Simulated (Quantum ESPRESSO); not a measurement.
# Band extrema and thermoelectric coefficients of SnO2, part 5 of 8

Aim: where do the bands of SnO2 have their extrema, how heavy are electrons and holes, and what Seebeck coefficient follows?

Quantum ESPRESSO 7.5; DFT PBEsol, scalar-relativistic, plane waves, GBRV ultrasoft pseudopotentials.

So far, gap on the ground-state mesh (eV): step 2 (a first look on a coarse mesh) 0.507; step 3 (relaxing the structure) 0.917. The relaxed cell has a = 5.100 Å (conventional setting).

## Step 6: Bands along a path

The levels are followed along a path through the zone.

A path through the symmetry points, for the eye.

bands.in reads:

```
&CONTROL
  verbosity = 'high'
  calculation = 'bands'
  prefix      = 'x'
  outdir      = './tmp'
  pseudo_dir  = './pseudo'
/
&SYSTEM
  nbnd = 70
  ibrav       = 0
  nat         = 12
  ntyp        = 2
  ecutwfc     = 45.0
  ecutrho     = 270.0
  occupations = 'fixed'
/
&ELECTRONS
  diago_full_acc = .true.
  diago_thr_init = 1.0d-9
  conv_thr         = 1.0d-12
  mixing_beta      = 0.7
  electron_maxstep = 100
/
ATOMIC_SPECIES
 Sn    118.7100  Sn.upf
 O      15.9990  O.upf
CELL_PARAMETERS angstrom
     5.100342929    0.000000000    0.000000000
     0.000000000    5.100342929    0.000000000
     0.000000000    0.000000000    5.100342929
ATOMIC_POSITIONS crystal
 Sn     0.000000000   0.500000000   0.500000000
 Sn     0.500000000   0.500000000   0.000000000
 Sn     0.500000000   0.000000000   0.500000000
 Sn     0.000000000   0.000000000   0.000000000
 O      0.339738287   0.160261713   0.839738287
 O      0.160261713   0.839738287   0.339738287
 O      0.839738287   0.339738287   0.160261713
 O      0.660261713   0.660261713   0.660261713
 O      0.339738287   0.339738287   0.339738287
 O      0.160261713   0.660261713   0.839738287
 O      0.839738287   0.160261713   0.660261713
 O      0.660261713   0.839738287   0.160261713
K_POINTS crystal
 58
   0.000000000  0.000000000  0.000000000 1
   0.000000000  0.062500000  0.000000000 1
   0.000000000  0.125000000  0.000000000 1
   0.000000000  0.187500000  0.000000000 1
   0.000000000  0.250000000  0.000000000 1
   0.000000000  0.312500000  0.000000000 1
   0.000000000  0.375000000  0.000000000 1
   0.000000000  0.437500000  0.000000000 1
      [... 50 more points cut here ...]
```

Command:

```console
OMP_NUM_THREADS=1 mpirun -n 8 pw.x -nk 8 -in bands.in > bands.out
```

What it wrote:

```text
[banner, memory and clock lines left out]
Program PWSCF v.7.5

     Atomic positions and unit cell read from directory:
     ./tmp/x.save/

     Message from routine setup:
     using ibrav=0 with symmetry is DISCOURAGED, use correct ibrav instead

     G-vector sticks info

     bravais-lattice index     =            0
     lattice parameter (alat)  =       9.6383  a.u.
     unit-cell volume          =     895.3539 (a.u.)^3
     number of atoms/cell      =           12
     number of atomic types    =            2
     number of electrons       =       104.00
     number of Kohn-Sham states=           70
     kinetic-energy cutoff     =      45.0000  Ry
     charge density cutoff     =     270.0000  Ry
     Exchange-correlation= SLA  PW   PSX  PSC
                           (   1   4  10   8   0   0   0)

     celldm(1)=   9.638251  celldm(2)=   0.000000  celldm(3)=   0.000000
     celldm(4)=   0.000000  celldm(5)=   0.000000  celldm(6)=   0.000000

     crystal axes: (cart. coord. in units of alat)
               a(1) = (   1.000000   0.000000   0.000000 )
               a(2) = (   0.000000   1.000000   0.000000 )
               a(3) = (   0.000000   0.000000   1.000000 )

     reciprocal axes: (cart. coord. in units 2 pi/alat)
               b(1) = (  1.000000  0.000000  0.000000 )
               b(2) = (  0.000000  1.000000  0.000000 )
               b(3) = (  0.000000  0.000000  1.000000 )

     PseudoPot. # 1 for Sn read from file:
     ./pseudo/Sn.upf
     Pseudo is Ultrasoft + core correction, Zval = 14.0
     Using radial grid of  891 points,  6 beta functions with:
                l(1) =   0
                l(2) =   0
                l(3) =   1
                l(4) =   1
                l(5) =   2
                l(6) =   2
     Q(r) pseudized with  8 coefficients,  rinner =    1.350   1.350   1.350
                                                       1.350   1.350

     PseudoPot. # 2 for O  read from file:
     ./pseudo/O.upf
     Pseudo is Ultrasoft + core correction, Zval =  6.0
     Using radial grid of  737 points,  5 beta functions with:
                l(1) =   0
                l(2) =   0
                l(3) =   1
                l(4) =   1
                l(5) =   2
     Q(r) pseudized with  8 coefficients,  rinner =    0.900   0.900   0.900
                                                       0.900   0.900

     atomic species   valence    mass     pseudopotential
     Sn               14.00   118.71000     Sn( 1.00)
     O                 6.00    15.99900     O ( 1.00)

     24 Sym. Ops., with inversion, found (18 have fractional translation)

   Cartesian axes

     site n.     atom                  positions (alat units)
         1        Sn     tau(   1) = (   0.0000000   0.5000000   0.5000000  )
         2        Sn     tau(   2) = (   0.5000000   0.5000000   0.0000000  )
         3        Sn     tau(   3) = (   0.5000000   0.0000000   0.5000000  )
         4        Sn     tau(   4) = (   0.0000000   0.0000000   0.0000000  )
         5        O      tau(   5) = (   0.3397383   0.1602617   0.8397383  )
         6        O      tau(   6) = (   0.1602617   0.8397383   0.3397383  )
         7        O      tau(   7) = (   0.8397383   0.3397383   0.1602617  )
         8        O      tau(   8) = (   0.6602617   0.6602617   0.6602617  )
         9        O      tau(   9) = (   0.3397383   0.3397383   0.3397383  )
        10        O      tau(  10) = (   0.1602617   0.6602617   0.8397383  )
        11        O      tau(  11) = (   0.8397383   0.1602617   0.6602617  )
        12        O      tau(  12) = (   0.6602617   0.8397383   0.1602617  )

   Crystallographic axes

     site n.     atom                  positions (cryst. coord.)
         1        Sn     tau(   1) = (  0.0000000  0.5000000  0.5000000  )
         2        Sn     tau(   2) = (  0.5000000  0.5000000  0.0000000  )
         3        Sn     tau(   3) = (  0.5000000  0.0000000  0.5000000  )
         4        Sn     tau(   4) = (  0.0000000  0.0000000  0.0000000  )
         5        O      tau(   5) = (  0.3397383  0.1602617  0.8397383  )
         6        O      tau(   6) = (  0.1602617  0.8397383  0.3397383  )
         7        O      tau(   7) = (  0.8397383  0.3397383  0.1602617  )
         8        O      tau(   8) = (  0.6602617  0.6602617  0.6602617  )
         9        O      tau(   9) = (  0.3397383  0.3397383  0.3397383  )
        10        O      tau(  10) = (  0.1602617  0.6602617  0.8397383  )
        11        O      tau(  11) = (  0.8397383  0.1602617  0.6602617  )
        12        O      tau(  12) = (  0.6602617  0.8397383  0.1602617  )

     number of k points=    58
                       cart. coord. in units 2pi/alat
        k(    1) = (   0.0000000   0.0000000   0.0000000), wk =   0.0344828
        k(    2) = (   0.0000000   0.0625000   0.0000000), wk =   0.0344828
        k(    3) = (   0.0000000   0.1250000   0.0000000), wk =   0.0344828
        k(    4) = (   0.0000000   0.1875000   0.0000000), wk =   0.0344828
        k(    5) = (   0.0000000   0.2500000   0.0000000), wk =   0.0344828
        k(    6) = (   0.0000000   0.3125000   0.0000000), wk =   0.0344828
        [...]

                       cryst. coord.
        k(    1) = (   0.0000000   0.0000000   0.0000000), wk =   0.0344828
        k(    2) = (   0.0000000   0.0625000   0.0000000), wk =   0.0344828
        k(    3) = (   0.0000000   0.1250000   0.0000000), wk =   0.0344828
        k(    4) = (   0.0000000   0.1875000   0.0000000), wk =   0.0344828
        k(    5) = (   0.0000000   0.2500000   0.0000000), wk =   0.0344828
        k(    6) = (   0.0000000   0.3125000   0.0000000), wk =   0.0344828
        [...]

     Dense  grid:    67283 G-vectors     FFT dimensions: (  54,  54,  54)

     Smooth grid:    36377 G-vectors     FFT dimensions: (  48,  48,  48)

     Dynamical RAM for                 wfc:       4.87 MB

     Dynamical RAM for     wfc (w. buffer):       4.87 MB

     Dynamical RAM for           str. fact:       2.05 MB

     Dynamical RAM for           local pot:       0.00 MB

     Dynamical RAM for          nlocal pot:      12.26 MB

     Dynamical RAM for                qrad:       2.64 MB

     Dynamical RAM for          rho,v,vnew:       6.68 MB

     Dynamical RAM for           G-vectors:       4.13 MB

     Dynamical RAM for          h,s,v(r/c):       0.90 MB

     Dynamical RAM for          <psi|beta>:       0.19 MB

     Dynamical RAM for                 psi:       9.75 MB

     Dynamical RAM for                hpsi:       9.75 MB

     Dynamical RAM for                spsi:       9.75 MB

     Dynamical RAM for      wfcinit/wfcrot:       9.86 MB

     Dynamical RAM for           addusdens:      25.79 MB

     Check: negative core charge=   -0.000003

     The potential is recalculated from file :
     ./tmp/x.save/charge-density

     Starting wfcs are   68 randomized atomic wfcs +    2 random wfcs

     Band Structure Calculation
     Davidson diagonalization with overlap

     Computing kpt #:     1  of     8 on this pool

     Computing kpt #:     2  of     8 on this pool

     Computing kpt #:     3  of     8 on this pool

     Computing kpt #:     4  of     8 on this pool

     Computing kpt #:     5  of     8 on this pool

     Computing kpt #:     6  of     8 on this pool

     Computing kpt #:     7  of     8 on this pool

     Computing kpt #:     8  of     8 on this pool

     ethr =  1.00E-09,  avg # of iterations = 39.4

     End of band structure calculation

          k = 0.0000 0.0000 0.0000 (  4553 PWs)   bands (ev):

   -10.1538 -10.1538 -10.1538  -9.3482  -9.3482  -9.3482  -9.2863  -9.2863
    -9.2556  -9.2119  -9.2119  -9.2119  -9.1432  -9.1432  -9.1432  -9.0626
    -9.0626  -9.0626  -9.0614  -9.0614  -8.2162  -6.4695  -6.4695  -6.4695
    -5.3979  -4.5172  -4.5172  -4.5172   3.4349   3.4349   3.4349   5.2887
     5.2887   5.2887   5.6990   5.6990   8.0272   8.0272   8.0272   8.5012
     8.5012   8.5012   8.8444   9.5831   9.5831   9.5831   9.9533   9.9533
    10.3611  10.5931  10.5931  10.5931  11.5879  16.7879  16.7879  16.7879
    18.2336  18.2336  18.2336  19.3411  19.3411  19.3411  19.6601  22.2512
    22.2512  23.1609  23.1609  23.1609  23.6920  23.6920

          k = 0.0000 0.0625 0.0000 (  4577 PWs)   bands (ev):

   -10.1491 -10.1487 -10.1479  -9.3542  -9.3517  -9.3474  -9.2972  -9.2863
    -9.2542  -9.2133  -9.2113  -9.2112  -9.1474  -9.1454  -9.1436  -9.0647
    -9.0638  -9.0635  -9.0631  -9.0620  -8.2057  -6.4949  -6.4504  -6.4459
    -5.3947  -4.5316  -4.5269  -4.5210   3.4019   3.4161   3.4697   5.2951
     5.3027   5.3261   5.6916   5.7590   7.9827   7.9835   8.0577   8.4232
     8.5240   8.5430   8.8064   9.5855   9.5960   9.6210   9.8864   9.9482
    10.3728  10.5116  10.5885  10.5961  11.7377  16.7018  16.7289  16.7660
    18.2582  18.2749  18.3216  19.3286  19.3381  19.3840  19.6586  22.1716
    22.2549  23.1753  23.1772  23.2212  23.6257  23.6561

          k = 0.0000 0.1250 0.0000 (  4569 PWs)   bands (ev):

[...]
22.2710  23.2091  23.2268  23.3567  23.4670  23.5514

          k = 0.0000 0.1875 0.0000 (  4569 PWs)   bands (ev):

[...]
22.3117  23.2399  23.2693  23.3059  23.3913  23.5102

     [... levels at further points cut ...]
          k = 0.5000 0.0000 0.0000 (  4524 PWs)   bands (ev):

    -9.9666  -9.9666  -9.7916  -9.7916  -9.5748  -9.5748  -9.3018  -9.3018
    -9.2241  -9.2241  -9.2010  -9.2010  -9.1570  -9.1570  -9.1282  -9.1282
    -9.0952  -9.0952  -9.0717  -9.0717  -7.5189  -7.5189  -5.6463  -5.6463
    -5.3980  -5.3980  -4.6954  -4.6954   2.9189   2.9189   5.2775   5.2775
     5.5178   5.5178   6.5111   6.5111   7.1100   7.1100   7.5513   7.5513
     8.9142   8.9142   9.1378   9.1378   9.2261   9.2261   9.9291   9.9291
    10.1897  10.1897  10.6521  10.6521  14.6659  14.6659  15.8184  15.8184
    18.5491  18.5491  19.3828  19.3828  20.2982  20.2982  20.5978  20.5978
    22.3726  22.3726  22.9516  22.9516  24.0913  24.0913

     XML data file, pseudopotentials, collected wavefunctions
```

Wall time 46 s (8 MPI ranks of Arm Neoverse V2, shared host); peak memory 0.11 GiB; 6.1 min of CPU time.

The electronic bands at the labelled points (eV, zero at the Fermi or highest occupied level of the dense run; v1 is the highest filled band, c1 the lowest empty one):

```
    point     v4     v3     v2     v1    c1    c2    c3    c4
        Γ  -0.32  -0.08  -0.08  -0.08  0.91  6.11  6.11  6.11
  halfway  -0.56  -0.18  -0.15  -0.05  2.26  5.36  5.39  5.77
        X  -0.49  -0.49  -0.03  -0.03  3.99  3.99  5.14  5.14
  halfway  -0.46  -0.46  -0.06  -0.06  4.37  4.37  5.10  5.10
        M  -0.34  -0.34  -0.34  -0.34  4.85  4.85  4.85  4.85
  halfway  -0.67  -0.20  -0.14  -0.07  3.04  5.11  5.22  5.48
        Γ  -0.32  -0.08  -0.08  -0.08  0.91  6.11  6.11  6.11
  halfway  -0.67  -0.35  -0.17  -0.17  3.62  5.14  5.14  5.30
        R  -0.66  -0.66  -0.66  -0.66  5.36  5.36  5.36  5.36
  halfway  -0.49  -0.49  -0.29  -0.29  4.60  4.60  5.14  5.14
        X  -0.49  -0.49  -0.03  -0.03  3.99  3.99  5.14  5.14
jump to R  -0.66  -0.66  -0.66  -0.66  5.36  5.36  5.36  5.36
  halfway  -0.49  -0.49  -0.49  -0.49  5.06  5.06  5.06  5.06
        M  -0.34  -0.34  -0.34  -0.34  4.85  4.85  4.85  4.85
  halfway  -0.44  -0.44  -0.22  -0.22  4.25  4.25  5.10  5.10
       X1  -0.49  -0.49  -0.03  -0.03  3.99  3.99  5.14  5.14
```

On this path the gap is indirect, 0.92 eV, with the valence top between X and M and the conduction bottom at Γ. The least direct gap is 0.99 eV.

[end of part 5 of 8]

[Launcher and loader lines and one remark on files are left out of these logs.]

[Logs are printed without paths, hosts, clocks, repeated set-up lines and the standing remarks that a program may print on its own settings, such as how far it seeks lower states.]

[Hosts, paths, dates, database ids (printed as entryN), source tags and the programs' standing remarks are cut or masked in the printed files.]
